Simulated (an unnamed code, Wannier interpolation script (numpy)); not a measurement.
# IrPt: Hall response under strain, part 2 of 2

Aim: follow the Hall conductivities of IrPt as the cell is strained.

unnamed code; PBE, plane waves, spinors with spin–orbit coupling; Wannier interpolation.

So far. Step 7 (Berry-phase sums): On the meshes from coarse to fine the spin Hall component z:xy at 300 K reads 761, 738 and 737 (hbar/e) S/cm. The last step changes it by under 1 %, so at the Fermi energy the sum has settled for this model. Step 8 (The state with spin–orbit coupling, the unnamed code): The run, held to time reversal, converged; its Fermi energy lies at 21.94 eV on this program's zero.

**9. Wannier functions**

Level of this step: PBE plane-wave DFT on spinors with spin-orbit coupling, PAW potentials; Wannier functions (unnamed code).

The Wannier step is made anew for this run.

Trial orbitals: Ir 6s, Ir 6p, Ir 5d, Pt 6s, Pt 6p and Pt 5d (36 spinor functions). The windows are counted from the Fermi energy of the run before: outer to 39.1 eV above it, frozen to 3.0 eV.

File input.yaml:

```yaml
crystal:
  lattice:
    - [1.41973428, 0.81968397, 4.58794868]
    - [-1.41973428, 0.81968397, 4.58794868]
    - [0.0, -1.63936794, 4.58794868]
  atoms:
    - { symbol: Ir, position: [0.0, 0.0, 0.0] }
    - { symbol: Pt, position: [0.5, 0.5, 0.5] }
kpoints:
  mp_grid: { grid: [9, 9, 9] }
scf:
  occupations: { method: fermi_dirac, width: 0.05 }
  n_extra_bands: 19
  max_iter: 120
hamiltonian:
  xc: pbe
magnetization:
  noncollinear: true
  spin_orbit: true
checkpoint:
  read: ck
output:
  wannier:
    kmesh: [6, 6, 6]
    projections:
      - { species: Ir, l: s, shell: 6 }
      - { species: Ir, l: p, shell: 6 }
      - { species: Ir, l: d, shell: 5 }
      - { species: Pt, l: s, shell: 6 }
      - { species: Pt, l: p, shell: 6 }
      - { species: Pt, l: d, shell: 5 }
    seedname: w
    disentanglement: { window: [11.97, 61.09], frozen_window: [11.97, 24.94] }
```

Run with:

```
dft run input.yaml --threads 4 --pin off --max-ram 9216MiB --backend cpu --events-out ev --progress --plain --runs-dir out
```

Numbers of over 12 decimals in the logs are rounded to 6 here.

The program printed:

```text
[...]
Crystal: 2 atoms, lattice volume = 32.035 Å³
Basis set: ecut = 420 eV, 651 PW (Γ), FFT grids on a1−a3, a2−a3, a3
Bands: 54, of which v1, the nominal top of the filled ones, is band 35 counted from 1 (34 counted from 0)
Symmetry: 12 space group operations + 12 with time reversal
[...]
k-points: 85 of 729
[...]
k-point 0: bands = [... 31 lower, 20.6926, 20.7917, 20.7917, 21.4303, 21.4303, 22.0721, 22.0721, 22.6664, ... 15 higher]
  k-point 1: bands = [... 31 lower, 20.0388, 20.5652, 20.5652, 20.8544, 20.8544, 22.1983, 22.1983, 24.0753, ... 15 higher]
  k-point 2: bands = [... 31 lower, 19.5924, 20.2545, 20.2545, 21.2392, 21.2392, 21.8640, 21.8640, 25.6428, ... 15 higher]
  k-point 84: bands = [... 31 lower, 19.8077, 20.0567, 20.0567, 20.4622, 20.4622, 21.4968, 21.4968, 21.9355, ... 15 higher]
[key lines of the parts left out:]
SCF converged after 3 iterations
Magnetization: |M| = 0.0000 μB,  M = (+0.0000, +0.0000, +0.0000) μB
Free energy (F): -24524.571333 eV
Fermi energy:    21.936638 eV
```

Run time: 28 s. Hardware: 4 threads of Intel Xeon Platinum 8488C (Sapphire Rapids), shared host; peak memory 1.6 GiB; 83 s of CPU time.

The run wrote the overlaps, projections and energies for the next step.

**10. Interpolation on dense meshes**

The script again builds its own model from the overlaps and sums it.

File berry.in:

```
seed = w
model = projections
fermi_energy = 21.93664
temperature = 300
threads = 4
electrons = 19
meshes = 18 18 18  36 36 36  54 54 54
reduce_mesh = true
outer_window = 11.97 60.54
frozen_window = 11.97 24.94
subspace_iterations = 15
spread_steps = 150
start = atomic
broadening = 0.1
bands_file = bands.tsv
path = 0 0 0  0.5 0.5 0.5  0.81205368 0.18794632 0.5  0.5 -0.18794632 0.18794632  0.5 2e-10 -2e-10  0 0 0
check_window = 1.5
```

Run with:

```
python berry.py berry.in
```

The program printed:

```text
Wannier interpolation of Berry-phase quantities

 bands 86, functions 36, k-points 216 (6 6 6), neighbours 8
 states in the outer window: 64 to 68; frozen: 20 to 24
 subspace: Omega_I = 30.7313 A^2 after 15 iterations; least singular value of the projections 7.93e-02; spread descent 68 steps; share on the trial orbitals 0.9918
 total spread 49.8683 A^2
   n      centre (A)                     spread (A^2)
   1    0.0000    0.0000    0.0000     1.6342
   2    0.0000    0.0000    0.0000     1.6342
   3    0.0000    0.0000    0.0000     2.2606
   4    0.0000    0.0000    0.0000     2.2606
   5    0.0000    0.0000    0.0000     2.2166
   6    0.0000    0.0000    0.0000     2.2166
[...]
sums are averaged over 24 operations of the point group (12 with time reversal)
 Fermi level of the model for 19 electrons at 300 K: 21.9461 eV (+10 meV from the typed one)

 bands on the path within 1.5 eV of the Fermi level: miss against the run's own, r.m.s. 1.7 meV, largest 12 meV (936 levels)
 model ready after 44 s

 anomalous Hall conductivity at the Fermi level (S/cm)
   mesh            T = 0: yz          zx          xy    |  T: yz          zx          xy       seconds   points summed
   18   18   18          0.0         0.0         0.0  |         0.0         0.0         0.0       5.0      5832
   36   36   36          0.0         0.0         0.0  |         0.0         0.0         0.0       6.9      6912
   54   54   54          0.0         0.0         0.0  |         0.0         0.0         0.0      15.0     18360
 mesh 18 18 18: spin Hall z:xy x:yz y:zx     793.9    1408.1    1102.8; orbital    2660.9    3107.5    3567.1; Nernst   0.000   0.000   0.000
 mesh 36 36 36: spin Hall z:xy x:yz y:zx     761.1    1355.2    1064.0; orbital    2674.3    3128.4    3555.2; Nernst   0.000   0.000   0.000
 mesh 54 54 54: spin Hall z:xy x:yz y:zx     755.7    1346.9    1045.3; orbital    2681.1    3133.8    3568.7; Nernst   0.000   0.000   0.000
 largest part removed by the averaging on the shifted mesh 18 18 18 (noise of model and mesh): ahc 0, shc 37, ohc 63

 at the Fermi level, T = 300 K: states below 18.998, density of states 2.954 /eV a cell
[...]
plasma energies xx yy zz (eV):    6.596    6.596    6.743
[...]
spin Hall conductivity ((hbar/e) S/cm); rows current, columns field
   x        -6.8        0.0        0.0
             0.0        6.8     1346.9
             0.0    -1045.3        0.0
   y         0.0        6.8    -1346.9
             6.8        0.0        0.0
          1045.3        0.0        0.0
   z         0.0      755.7        0.0
          -755.7        0.0        0.0
             0.0        0.0        0.0
 orbital (atom-centred) Hall conductivity ((hbar/e) S/cm); rows current, columns field
   x        85.0        0.0        0.0
             0.0      -85.0     3133.8
             0.0    -3568.7        0.0
   y         0.0      -85.0    -3133.8
           -85.0        0.0        0.0
          3568.7        0.0        0.0
   z         0.0     2681.1        0.0
         -2681.1        0.0        0.0
             0.0        0.0        0.0
[...]
done after 71 s
```

Elapsed: 71 s, on 4 threads; peak memory 0.97 GiB; 2.6 min of CPU time.

The model follows the run's bands within 1.5 eV of the Fermi energy to 1.7 meV r.m.s. and 12 meV at worst, inside the 50 and 400 meV that were set as limits.

On the meshes from coarse to fine the spin Hall component z:xy at 300 K reads 794, 761 and 756 (hbar/e) S/cm. The last step changes it by under 1 %, so at the Fermi energy the sum has settled for this model.

**11. Side by side**

```
                 run  spin Hall conductivity ((hbar/e) S/cm)  miss along the path near the Fermi energy, r.m.s. (eV)  core-minutes
          unstrained                                     752                                                 0.00355            10
volume strain -0.030                                     737                                                 0.00345           9.2
volume strain +0.060                                     756                                                 0.00168           7.0
```

The runs together, line x:yz. Spin Hall conductivity, x:yz against shift of the Fermi energy, zero at the neutral filling; values in (hbar/e) S/cm:

| shift of the Fermi energy (eV) | unstrained | volume strain -0.030 | volume strain +0.060 |
| --- | --- | --- | --- |
| -1.50 | -270 | -358 | 95.1 |
| -1.40 | -365 | -393 | -143 |
| -1.30 | -368 | -345 | -278 |
| -1.20 | -311 | -302 | -307 |
| -1.10 | -261 | -252 | -271 |
| -1.00 | -212 | -228 | -206 |
| -0.90 | -178 | -181 | -146 |
| -0.80 | -120 | -131 | -92.5 |
| -0.65 | -38.1 | -58.6 | 7.3 |
| -0.55 | 26.3 | -12 | 77.2 |
| -0.45 | 106 | 93.6 | 143 |
| -0.35 | 272 | 245 | 284 |
| -0.25 | 501 | 478 | 515 |
| -0.15 | 801 | 771 | 839 |
| -0.05 | 1088 | 1041 | 1178 |
| 0.00 | 1243 | 1191 | 1347 |
| 0.05 | 1384 | 1333 | 1501 |
| 0.15 | 1642 | 1570 | 1765 |
| 0.25 | 1875 | 1811 | 1982 |
| 0.35 | 2064 | 2009 | 2131 |
| 0.45 | 2158 | 2136 | 2152 |
| 0.55 | 2136 | 2153 | 2065 |
| 0.65 | 2025 | 2062 | 1946 |
| 0.80 | 1887 | 1908 | 1812 |
| 0.90 | 1854 | 1870 | 1788 |
| 1.00 | 1889 | 1891 | 1809 |
| 1.10 | 1868 | 1892 | 1707 |
| 1.20 | 1711 | 1808 | 1460 |
| 1.30 | 1481 | 1602 | 1284 |
| 1.40 | 1348 | 1418 | 1053 |
| 1.50 | 1160 | 1259 | 975 |

The three components z:xy, x:yz and y:zx, in (ħ/e) S/cm:

```
                 run  z:xy  x:yz  y:zx
          unstrained   752  1243   991
volume strain -0.030   737  1191   950
volume strain +0.060   756  1347  1045
```

**12. Outcome**

```yaml
spin_hall_conductivity_z_xy_unstrained: 752 (hbar/e) S/cm
spin_hall_conductivity_z_xy_volume_strain_minus_0p030: 737 (hbar/e) S/cm
spin_hall_conductivity_z_xy_volume_strain_plus_0p060: 756 (hbar/e) S/cm
```

In words: The component that moves most, x:yz, spans 1191 to 1347 (ħ/e) S/cm over the 3 runs whose values stand, and z:xy spans 737 to 756. Atoms moved with the cell and were not relaxed. Only the intrinsic part is computed; wherever there are carriers, scattering adds side-jump and skew parts of either sign. The cell comes from a database of computed structures and need not be a phase that has been made.

[Logs and program files are shortened in this print: banners, set-up blocks, solver, clock and traceback lines can be left out without a mark of their own.]

[Logs are printed without paths, hosts, clocks, repeated set-up lines and the standing remarks that a program may print on its own settings, such as how far it seeks lower states.]

[Hosts, paths, dates, database ids (printed as entryN), source tags and the programs' standing remarks are cut or masked in the printed files.]

[Where a cell is said to come from a database of computed structures, the database is the Materials Project.]

[Lattice constants of own cells that a recipe calls measured were typed without a cited source.]
